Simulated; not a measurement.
# Collinear magnetic orders of EuAl2Ge2

Wanted: the moments of EuAl2Ge2 and the energy of each order that was tried.

Program: an electronic-structure code. Level of theory: PBE with U = 6 eV on Eu f; plane-wave spin-polarised DFT, collinear, PAW, self-consistent single point; PAW set soft_1. Results are calculated unless marked as measured.

**Measured values to reproduce.**

For EuAl2Ge2, trigonal CaAl2Si2-type (flux-grown single crystal, 2 K), “Anisotropic magnetism and electronic structure of trigonal EuAl2Ge2 single crystals” (2023, arxiv:2301.09613) gives, by isothermal magnetization: moment (saturation moment per Eu) 7 ± 0.5 μB [field-saturated moment from magnetization, not the zero-field ordered moment].

## (1) The starting structure

It takes space group P-3m1 (No. 164, trigonal). The conventional cell has a = 4.214 Å, b = 4.214 Å, c = 7.320 Å, α = 90.00°, β = 90.00°, γ = 120.00°. Eu has 6 Ge at 3.13 Å nearest. Al has 4 Ge at 2.53 to 2.71 Å nearest. Nearest to Ge lie 4 Al at 2.53 to 2.71 Å and 3 Eu at 3.13 Å. Farther neighbours are not listed.

## (2) Run 1 (ferro +)

A self-consistent run from these starting moments shows which magnetic state they lead to.

All moments start parallel, the simplest order.

The input, input.yaml:

```yaml
crystal:
  lattice:
    - [4.214, 0.0, 0.0]
    - [-2.107, 3.6494310515, 0.0]
    - [0.0, 0.0, 7.32]
  atoms:
    - { symbol: Eu, position: [0.0, 0.0, 0.0], spin: 7.0 }
    - { symbol: Al, position: [0.3333333333, 0.6666666667, 0.6383] }
    - { symbol: Al, position: [0.6666666667, 0.3333333333, 0.3617] }
    - { symbol: Ge, position: [0.3333333333, 0.6666666667, 0.2684] }
    - { symbol: Ge, position: [0.6666666667, 0.3333333333, 0.7316] }
magnetization:
  spin_polarized: true
kpoints:
  mp_grid: { grid: [8, 8, 4] }
hamiltonian:
  xc: pbe
  hubbard:
    sites: [{ species: Eu, l: f, u_eff: 6.0 }]
    projectors: ortho-atomic
  pseudopotentials: { kind: paw, paw: { folder: soft_1 } }
scf:
  occupations: { method: fermi_dirac, width: 0.05 }
  lower_state_search: "off"
checkpoint:
  write: ground.run
  compress: false
  write_wavefunctions: false
  write_every: 100000
output:
  write_density: true
  write_potential: true
  elf: true
  volumetric_format: npy
```

Command:

```sh
$ dft run input.yaml --threads 4 --pin off --max-ram 8192MiB --backend cpu --events-out ev --progress --plain --runs-dir out
```

Numbers of over 12 decimals in the logs are rounded to 6 here.

Output:

```text
Engine: dft, aarch64-unknown-linux-gnu
Pseudopotentials: kind: paw
Pseudopotential: Eu, paw, valence charge 17, recommended cutoff 420 eV (normal), soft_1/Eu.paw
Pseudopotential: Al, paw, valence charge 3, recommended cutoff 420 eV (normal), soft_1/Al.paw
Pseudopotential: Ge, paw, valence charge 14, recommended cutoff 420 eV (normal), soft_1/Ge.paw
Functional definition: PBE
  parameter kappa = 0.804
  parameter beta = 0.066725
  exchange = pbe_x(kappa = kappa, mu = beta*pi^2/3)
  correlation = pbe_c(beta = beta)
Crystal: 5 atoms, lattice volume = 112.572 Å³
Basis set: ecut = 420 eV, 2203 PW (Γ)
Bands: 35, of which v1, the nominal top of the filled ones, is band 26 counted from 1 (25 counted from 0)
Symmetry: 12 space group operations
Space group: P-3m1 (ITA 164), of the structure as read, at distance tolerance 4.8e-5 Å
Magnetic group: BNS 164.85 (UNI 1315), of the structure as read, at distance tolerance 4.8e-5 Å
k-points: 35 of 256
Non-local potential: Eu, projectors of the file, l = 0: 3, l = 1: 2, l = 2: 2, l = 3: 3
Non-local potential: Al, projectors of the file, l = 0: 2, l = 1: 2, l = 2: 1
Non-local potential: Ge, projectors of the file, l = 0: 2, l = 1: 2, l = 2: 3, l = 3: 1
PAW form: soft (Blöchl's): semilocal exchange-correlation on the pseudo side does not see the compensation charge
PAW one-centre angular grid: Eu, 590 points (default); XC on 64 Gauss nodes
PAW one-centre angular grid: Al, 110 points (default); XC on 64 Gauss nodes
PAW one-centre angular grid: Ge, 590 points (default); XC on 64 Gauss nodes
Initial density: superposition of atomic densities (chi_scale 0.1, normalization cell)
Starting moments: Σ|m| = 7 μB on 1 of 5 sites
Initial wavefunctions: pseudopotential atomic-orbital guess
Functional: x = pbe(κ = 0.804, μ = 0.219515), c = pbe(β = 0.066725)
SCF iter   1: F=—  HF=-18431.966825 eV  |F-HF|=—  |Δ(HF+E_count)|=         —  Δρ=1.73e-1 (↑1.73e-1 ↓1.29e-1)  dr2=3.84e0  dr2_m=2.33e1  M=7.125 μB ∫|m|=7.554 μB  β_m=1.00  ethr=3.10e-3  ⟨swp⟩=6.7  Hψ=10746  notcnv=0
preconditioner: auto → Kerker (q_TF=auto, 2.391 Å⁻¹)  [metal: Δε(μ)=0.048 eV  Ē_g=17.539 eV  σ=0.050 eV  W_gap=0.23  n_scr=22 (ndim 8)  ℏωp=24.5 eV  f_vac=0.000  D(μ)=0.76/eV (n_scr^D=2)]
spin=Collinear: Kerker preconditioning applied to the charge; magnetization (m = ρ↑ − ρ↓) channel mixes plain (no charge-response kernel on spin).
SCF iter   2: F=—  HF=-18426.252619 eV  |F-HF|=—  |Δ(HF+E_count)|=    5.71e0  Δρ=3.22e-2 (↑3.22e-2 ↓1.60e-2)  dr2=1.61e0  dr2_m=3.97e-1  M=7.048 μB ∫|m|=7.351 μB  β_m=1.00  ethr=3.10e-3  ⟨swp⟩=3.1  Hψ=6402  notcnv=0  defer=196
SCF iter   3: F=—  HF=-18428.107824 eV  |F-HF|=—  |Δ(HF+E_count)|=    1.86e0  Δρ=7.37e-3 (↑7.37e-3 ↓6.69e-3)  dr2=3.75e-1  dr2_m=1.74e-3  M=7.037 μB ∫|m|=7.262 μB  β_m=1.00  ethr=3.10e-3  ⟨swp⟩=3.1  Hψ=4443  notcnv=0  defer=198
SCF iter   4: F=—  HF=-18430.638962 eV  |F-HF|=—  |Δ(HF+E_count)|=    2.53e0  Δρ=3.76e-3 (↑3.76e-3 ↓2.88e-3)  dr2=2.62e-2  dr2_m=4.02e-3  M=7.036 μB ∫|m|=7.241 μB  β_m=0.30  ethr=7.35e-4  ⟨swp⟩=3.2  Hψ=5141  notcnv=0  defer=185
SCF iter   5: F=—  HF=-18432.349291 eV  |F-HF|=—  |Δ(HF+E_count)|=    1.71e0  Δρ=3.35e-3 (↑2.61e-3 ↓3.35e-3)  dr2=1.43e-2  dr2_m=5.83e-3  M=7.036 μB ∫|m|=7.234 μB  β_m=0.30  ethr=5.15e-5  ⟨swp⟩=2.5  Hψ=5013  notcnv=0  defer=176
Mixer restart at iter 5: flushing history
spin-set hold released at iteration 5 (site moments contracting): the magnetisation degrees of freedom join the quasi-Newton model from the next iteration; the mixer history was flushed
SCF iter   6: F=—  HF=-18432.938340 eV  |F-HF|=—  |Δ(HF+E_count)|=   5.89e-1  Δρ=3.26e-3 (↑2.86e-3 ↓3.26e-3)  dr2=9.55e-3  dr2_m=7.57e-3  M=7.035 μB ∫|m|=7.228 μB  β_m=0.62  ethr=2.80e-5  ⟨swp⟩=2.8  Hψ=4444  notcnv=0  defer=176
SCF iter   7: F=—  HF=-18433.672004 eV  |F-HF|=—  |Δ(HF+E_count)|=   7.34e-1  Δρ=1.65e-3 (↑1.65e-3 ↓1.23e-3)  dr2=2.31e-3  dr2_m=1.88e-3  M=7.036 μB ∫|m|=7.222 μB  β_m=0.81  ethr=1.87e-5  ⟨swp⟩=3.5  Hψ=5919  notcnv=0  defer=176
SCF iter   8: F=—  HF=-18433.675257 eV  |F-HF|=—  |Δ(HF+E_count)|=   3.25e-3  Δρ=3.35e-4 (↑3.35e-4 ↓2.86e-4)  dr2=7.48e-4  dr2_m=3.53e-5  M=7.037 μB ∫|m|=7.225 μB  β_m=0.91  ethr=4.54e-6  ⟨swp⟩=2.1  Hψ=4050  notcnv=0  defer=171
SCF iter   9: F=—  HF=-18433.675516 eV  |F-HF|=—  |Δ(HF+E_count)|=   2.59e-4  Δρ=1.61e-4 (↑1.61e-4 ↓1.29e-4)  dr2=2.29e-4  dr2_m=1.40e-6  M=7.037 μB ∫|m|=7.227 μB  β_m=0.95  ethr=1.47e-6  ⟨swp⟩=2.0  Hψ=2803  notcnv=0  defer=171
SCF iter  10: F=—  HF=-18433.675641 eV  |F-HF|=—  |Δ(HF+E_count)|=   1.25e-4  Δρ=3.61e-4 (↑3.61e-4 ↓7.79e-5)  dr2=2.45e-4  dr2_m=2.83e-5  M=7.038 μB ∫|m|=7.228 μB  β_m=0.77  ethr=4.49e-7  ⟨swp⟩=2.0  Hψ=4129  notcnv=0  defer=171
SCF iter  11: F=—  HF=-18433.675600 eV  |F-HF|=—  |Δ(HF+E_count)|=   4.13e-5  Δρ=9.67e-5 (↑9.67e-5 ↓4.67e-5)  dr2=3.83e-5  dr2_m=2.36e-6  M=7.038 μB ∫|m|=7.228 μB  β_m=0.73  ethr=4.49e-7  ⟨swp⟩=2.0  Hψ=2894  notcnv=0  defer=171
SCF iter  12: F=—  HF=-18433.675594 eV  |F-HF|=—  |Δ(HF+E_count)|=   6.20e-6  Δρ=2.60e-5 (↑2.60e-5 ↓1.49e-5)  dr2=4.33e-6  dr2_m=2.07e-7  M=7.037 μB ∫|m|=7.227 μB  β_m=0.68  ethr=7.50e-8  ⟨swp⟩=2.0  Hψ=4117  notcnv=0  defer=171
SCF iter  13: F=—  HF=-18433.675593 eV  |F-HF|=—  |Δ(HF+E_count)|=   6.00e-7  Δρ=9.80e-6 (↑6.49e-6 ↓9.80e-6)  dr2=6.92e-7  dr2_m=2.88e-8  M=7.037 μB ∫|m|=7.227 μB  β_m=0.77  ethr=8.49e-9  ⟨swp⟩=2.0  Hψ=3986  notcnv=0  defer=171
SCF iter  14: F=-18433.675593 eV  HF=-18433.675593 eV  |F-HF|=2.08e-8  |Δ(HF+E_count)|=   6.05e-8  Δρ=3.13e-6 (↑3.13e-6 ↓2.28e-6)  dr2=6.37e-8  dr2_m=2.05e-9  M=7.037 μB ∫|m|=7.227 μB  ethr=1.96e-10  ⟨swp⟩=11.1  Hψ=12652  notcnv=0
SCF 1 converged in 14 iterations: F = -18433.675593 eV  dr2 = 6.37e-8
  greatest PAW one-centre occupation: 1.000 electrons in one spin orbital (limit 2), on the Eu atom at site 0 (counted from 0), in its partial waves of l = 0
SCF converged after 14 iterations
Magnetization: 7.0373 μB (29.0187 up, 21.9813 down)
Absolute magnetization: 7.2254 μB (∫|ρ↑−ρ↓|, with the PAW one-centre terms)
Spin contamination: 0.0362 ħ² per cell (⟨S²⟩ above its minimum at these occupations)
Per-site moments (μB) at R_I (Å): [(6.900710, 1.289962), (-0.00714964, 1.042385), (-0.00714964, 1.042385), (-0.022110, 1.042385), (-0.022110, 1.042385)]
Free energy (F): -18433.675593 eV
Harris-Foulkes:  -18433.675593 eV  (|F-HF|=2.08e-8)
Internal energy: -18433.668016 eV  (E = F + TS)
E sigma→0 (E₀):  -18433.671805 eV
Entropy (-TS):   -0.007577 eV (-1.515 meV/atom)
Fermi energy:    8.916883 eV
--- Per-component energies (eV) ---
  E_band       = -291.575624
  E_kinetic    = 524.360763
  E_local      = -7140.424443  (includes V_loc(G=0)·N_el)
  E_nonlocal   = 1134.524706
  E_hartree    = 3255.573546
  E_xc         = -365.688821
  E_vxc        = -360.343305  (∫ρ·V_xc dr)
  E_hubbard    = 0.200141  (on-site DFT+U / exact-exchange correction)
  E_vhub       = -20.459847  (the Hubbard potential's part of the band-sum identity)
  E_paw        = -11433.219441  (= ΣΔE_a)
  E_vpaw       = -940.376774  (= ΣTr[D̂ρ^β])
  E_aug_tail   = 0.000025  (compensation charges beyond the density's cutoff)
  E_ewald      = -4408.994492
  E_smearing   = -0.007577  (= −TS)
  E_closure    = -0.000000  (closes the sum)
  Σ components = -18433.675593   (vs F -18433.675593, Δ=0.00e0)
--- Band table (eV; the first three rows and the last of 70) ---
  k-point 0 ↑: bands = [... 22 lower, 7.1373, 7.2180, 7.5353, 7.5353, 8.9718, 9.3476, 9.3476, 9.8913, ... 5 higher]
  k-point 1 ↑: bands = [... 22 lower, 7.1402, 7.2179, 7.7402, 7.7402, 7.9924, 8.9034, 8.9034, 9.1730, ... 5 higher]
  k-point 2 ↑: bands = [... 22 lower, 7.1432, 7.2179, 7.2486, 8.2268, 8.2268, 8.2502, 8.2502, 9.1471, ... 5 higher]
  k-point 34 ↓: bands = [... 22 lower, 10.3040, 10.5781, 12.0965, 13.0364, 13.2664, 14.1381, 14.6106, 14.6588, ... 5 higher]
Occupation matrices written to <dir>
```

Run time: 9.7 s. Hardware: 4 threads of Arm Neoverse V1, shared host; peak memory 0.6 GiB.

Site moment by atom:

| atom | site moment (μB) |
| --- | --- |
| Eu1 | 6.90 |
| Al2 | -0.01 |
| Al3 | -0.01 |
| Ge4 | -0.02 |
| Ge5 | -0.02 |

The run ends ferromagnetic, with moments up to 6.90 μB.

Spin density in the ac plane at fractional y = 0.333, with atoms of Al and Ge within 0.2 Å of it.

Ten even steps from '_' (-1.01 × 1e-2 e/Å³) to '@' (3.75 × 1e-2 e/Å³), each cell a mean:
```
**##@@%%**==----::::::----==
++******++==--::::::::::----
--========--::....__....::--
----------::::..________..::
::------::::..____..____..::
::::::::::......::--::......
::::::::::......::--::......
..::::::::..................
..::::::....................
..::::::::..................
::::::::::..................
::::::::::::....::::::......
::::::::::::::::::::::::::..
..::::::......::::::::::....
..::::::........::::::......
..::::::..........::::......
..::::::::........::::......
::::::::::::....::::::......
::::::::::::::::::::::::::::
::------::::::::::::::::::::
--======------::::::::::----
==++++++==------------------
++##%%##**==--------------==
**%%@@@@**==--------------==
```
Columns run along a (4.2 Å), rows up along c (7.3 Å). Atoms in or near the plane, at fractional coordinates: Al at (0.67, 0.36), Ge at (0.67, 0.73).

Valence density in the ac plane at fractional y = 0.333, with atoms of Al and Ge within 0.2 Å of it. It is the smooth field of the valence electrons, not physical close to the nuclei.

Values in e/Å³, 24 rows by 14 columns, each cell a mean:
```
 0  0  0  0  0  0  0  0  0  0  0  0  0  0
 0  0  0  0  0  0  0  0  0  0  0  0  0  0
 0  0  0  0  0  0  0  0  0  0  0  0  0  0
 0  0  0  0  0  0  0  0  1  1  1  0  0  0
 0  0  0  0  0  0  0  1  3  6  4  1  0  0
 0  0  0  0  0  0  0  2 11 28 17  3  1  0
 0  0  0  0  0  0  0  2 13 34 20  4  1  0
 0  0  0  0  0  0  0  1  4 10  6  1  0  0
 0  0  0  0  0  0  0  0  1  1  1  1  0  0
 0  0  0  0  0  0  0  0  0  0  0  0  0  0
 0  0  0  0  0  0  0  0  0  0  0  0  0  0
 0  0  0  0  0  0  0  0  0  0  0  0  0  0
 0  0  0  0  0  0  0  0  0  0  0  0  0  0
 0  0  0  0  0  0  0  0  0  0  0  0  0  0
 0  0  0  0  0  0  0  0  0  0  0  0  0  0
 0  0  0  0  0  0  0  0  0  0  0  0  0  0
 0  0  0  0  0  0  0  0  0  0  0  0  0  0
 0  0  0  0  0  0  0  0  0  0  0  0  0  0
 0  0  0  0  0  0  0  0  0  0  0  0  0  0
 0  0  0  0  0  0  0  0  0  0  0  0  0  0
 0  0  0  0  0  0  0  0  0  0  0  0  0  0
 0  0  0  0  0  0  0  0  0  0  0  0  0  0
 0  0  0  0  0  0  0  0  0  0  0  0  0  0
 0  0  0  0  0  0  0  0  0  0  0  0  0  0
```
Columns run along a (4.2 Å), rows up along c (7.3 Å). Atoms in or near the plane, at fractional coordinates: Al at (0.67, 0.36), Ge at (0.67, 0.73).

ELF in the ac plane at fractional y = 0.333, with atoms of Al and Ge within 0.2 Å of it. It is the smooth field of the valence electrons, not physical close to the nuclei.

Ten even steps from '0' (0.06) to '9' (0.75), each cell a mean:
```
01210003566310
00100026898731
10000268888873
31002577666776
63235776423578
75457874232368
86568874142368
86568874212468
75457876444578
54335677766776
43223567898865
32223457999864
33233456666654
54445663100256
75556772030168
86667994030289
87678996100599
87678998423799
76667777545677
54445554434455
11111222222222
00100000000000
01210000000000
02321000122100
```
Columns run along a (4.2 Å), rows up along c (7.3 Å). Atoms in or near the plane, at fractional coordinates: Al at (0.67, 0.36), Ge at (0.67, 0.73).

## (3) Start 2: antiferro q=(0,1/2,0) +−

Wavevectors q are in fractions of the reciprocal vectors of the first cell as typed.

Now an order with opposed moments, at the same cutoff and smearing.

This order needs a doubled cell of 10 atoms.

input.yaml, the sections that differ from step 2:

```yaml
crystal:
  lattice:
    - [4.214, 0.0, 0.0]
    - [-4.214, 7.298862103, 0.0]
    - [0.0, 0.0, 7.32]
  atoms:
    - { symbol: Eu, position: [0.0, 0.0, 0.0], spin: 7.0 }
    - { symbol: Eu, position: [0.0, 0.5, 0.0], spin: -7.0 }
    - { symbol: Al, position: [0.3333333333, 0.3333333334, 0.6383] }
    - { symbol: Al, position: [0.3333333333, 0.8333333333, 0.6383] }
    - { symbol: Al, position: [0.6666666667, 0.1666666666, 0.3617] }
    - { symbol: Al, position: [0.6666666667, 0.6666666666, 0.3617] }
    - { symbol: Ge, position: [0.3333333333, 0.3333333334, 0.2684] }
    - { symbol: Ge, position: [0.3333333333, 0.8333333333, 0.2684] }
    - { symbol: Ge, position: [0.6666666667, 0.1666666666, 0.7316] }
    - { symbol: Ge, position: [0.6666666667, 0.6666666666, 0.7316] }
kpoints:
  mp_grid: { grid: [8, 4, 4] }
# magnetization, hamiltonian, scf, checkpoint: as in step 2
# output: removed
```

Output:

```text
[...]
Crystal: 10 atoms, lattice volume = 225.144 Å³
Basis set: ecut = 420 eV, 4415 PW (Γ)
Bands: 70, of which v1, the nominal top of the filled ones, is band 51 counted from 1 (50 counted from 0)
Symmetry: 4 space group operations
[...]
k-points: 46 of 128
[...]
Starting moments: Σ|m| = 14 μB on 2 of 10 sites
Starting magnetic order: antiferromagnet; a translation exchanges its spin sublattices: spin-degenerate at every k-point
[...]
WARN: the translation (0, 0.5, 0) carries every atom to within crystal.symmetry.tolerance of an atom of its element with the starting moment reversed, but both spin channels are solved: site 2 translated lies 7.07e-11 (fractional; 3.65e-10 Å) from site 3 (counted from 0 in this solve's list of atoms, which can differ from the deck's where the deck declares a space group, asks for a supercell or sets defects), and one [...]
SCF iter   1: F=—  HF=-36864.042174 eV  |F-HF|=—  |Δ(HF+E_count)|=         —  Δρ=1.53e-1 (↑1.53e-1 ↓1.53e-1)  dr2=7.77e0  dr2_m=4.66e1  M=-0.000 μB ∫|m|=14.919 μB  β_m=1.00  ethr=3.10e-3  ⟨swp⟩=6.8  Hψ=28396  notcnv=0  defer=75
[...]
SCF iter  13: F=—  HF=-36867.337761 eV  |F-HF|=—  |Δ(HF+E_count)|=   7.34e-3  Δρ=1.00e-4 (↑1.00e-4 ↓1.00e-4)  dr2=2.56e-5  dr2_m=1.44e-5  M=0.000 μB ∫|m|=14.349 μB  β_m=0.30  ethr=1.10e-8  ⟨swp⟩=3.0  Hψ=12586  notcnv=0  defer=936
[...]
spin-set hold released at iteration 13 (settled: charge residual and site-moment steps within their bounds): the magnetisation degrees of freedom join the quasi-Newton model from the next iteration; the mixer history was flushed
SCF iter  14: F=—  HF=-36867.341283 eV  |F-HF|=—  |Δ(HF+E_count)|=   3.52e-3  Δρ=5.78e-5 (↑5.78e-5 ↓5.78e-5)  dr2=5.57e-7  dr2_m=6.79e-6  M=0.000 μB ∫|m|=14.349 μB  β_m=0.65  ethr=1.10e-8  ⟨swp⟩=3.0  Hψ=11468  notcnv=0  defer=936
[...]
SCF iter  18: F=-36867.344896 eV  HF=-36867.344896 eV  |F-HF|=2.40e-10  |Δ(HF+E_count)|=   6.54e-8  Δρ=4.08e-7 (↑4.08e-7 ↓4.07e-7)  dr2=2.77e-9  dr2_m=5.83e-11  M=-0.000 μB ∫|m|=14.348 μB  ethr=9.80e-11  ⟨swp⟩=1.9  Hψ=17924  notcnv=0
SCF 1 converged in 18 iterations: F = -36867.344896 eV  dr2 = 2.77e-9
[...]
SCF converged after 18 iterations
Magnetization: -0.0000 μB (51.0000 up, 51.0000 down)
Absolute magnetization: 14.3487 μB (∫|ρ↑−ρ↓|, with the PAW one-centre terms)
[...]
Per-site moments (μB) at R_I (Å): [(6.901844, 1.289962), (-6.901844, 1.289962), (-0.00126992, 1.042385), (0.00126992, 1.042385), (0.00126992, 1.042385), (-0.00126992, 1.042385), (0.00297475, 1.042385), (-0.00297475, 1.042385), (-0.00297475, 1.042385), (0.00297475, 1.042385)]
Free energy (F): -36867.344896 eV
[...]
Internal energy: -36867.329680 eV  (E = F + TS)
E sigma→0 (E₀):  -36867.337288 eV
Entropy (-TS):   -0.015216 eV (-1.522 meV/atom)
Fermi energy:    8.926785 eV
[...]
Occupation matrices written to <dir>
```

It took 54 s on 4 threads; peak memory 1.6 GiB; 3.4 min of CPU time.

Site moment by atom:

| atom | site moment (μB) |
| --- | --- |
| Eu1 | 6.90 |
| Eu2 | -6.90 |
| Al3 | 0.00 |
| Al4 | 0.00 |
| Al5 | 0.00 |
| Al6 | 0.00 |
| Ge7 | 0.00 |
| Ge8 | 0.00 |
| Ge9 | 0.00 |
| Ge10 | 0.00 |

The run ends antiferromagnetic, with moments up to 6.90 μB, 0.629 meV an atom above the first run in free energy.

## (4) The states side by side

Lowest of the starts tried; no proof of the ground state. Ranking, by row:

| typed order | final state | order kept | energy over the lowest (meV an atom) | energy (meV a magnetic atom) | largest moment (μB) | net moment (μB a cell) | atoms |
| --- | --- | --- | --- | --- | --- | --- | --- |
| ferro + | ferromagnetic | yes | 0 | 0 | 6.901 | 7.037 | 5 |
| antiferro q=(0,1/2,0) +- | antiferromagnetic | yes | 0.629 | 3.145 | 6.902 | 0 | 10 |

## (5) Summary of results

- lowest state found: ferromagnetic (typed ferro +)
- largest site moment in that state: 6.90 μB
- net moment a cell in that state: 7.04 μB
- next state: antiferromagnetic, 3.15 meV a magnetic atom higher

Of the runs that finished, the ferromagnetic state from the start «ferro +» lies lowest, with moments up to 6.90 μB, 3.1 meV a magnetic atom below the next, an antiferromagnetic state. The moments on Eu change by no more than 1 % between the orders, so they keep their size. A coupling run on the lowest state with moments reads a negative rotation (-3.0 meV a cell at q = (0.00, 0.00, -0.50) of its cell, a point of a coarse mesh), so another order, collinear or not, may lie lower; for orders in the ranking the self-consistent energies outweigh this reading.

Caveats: Only free energies at a smearing of 0.05 eV are compared; with states at the Fermi level the differences shift at zero width. Only 2 distinct end states were reached, which is no proof of the ground state: further patterns and wavevectors are not in the ranking. Computed site moments are spin alone, and a bulk measurement is set against the net moment of the parallel state; measured ones hold the orbital part as well. The cell is a database entry; whether it is the phase that this substance takes at low temperature was not checked, so the results belong to this structure alone. The program's own search for lower states was off in the run that this rests on. The 4f shell is half filled, so it carries no orbital moment to first order.

Computed beside measured:

| quantity | measured | PBE with U = 6 eV on Eu f |
| --- | --- | --- |
| moment (net of the parallel state, a Eu) (μB) | 7 | 7.04 (+0.5 %) |

Measured values from arxiv:2301.09613 (2023).

Verdict: The moment is off by +0.5 %. No cell relaxation is part of this session.

[Logs and program files are shortened in this print: banners, set-up blocks, solver, clock and traceback lines can be left out without a mark of their own.]

[Logs are printed without paths, hosts, clocks, repeated set-up lines and the standing remarks that a program may print on its own settings, such as how far it seeks lower states.]

[Hosts, paths, dates, database ids (printed as entryN), source tags and the programs' standing remarks are cut or masked in the printed files.]

[Where a cell is said to come from a database of computed structures, the database is the Materials Project.]
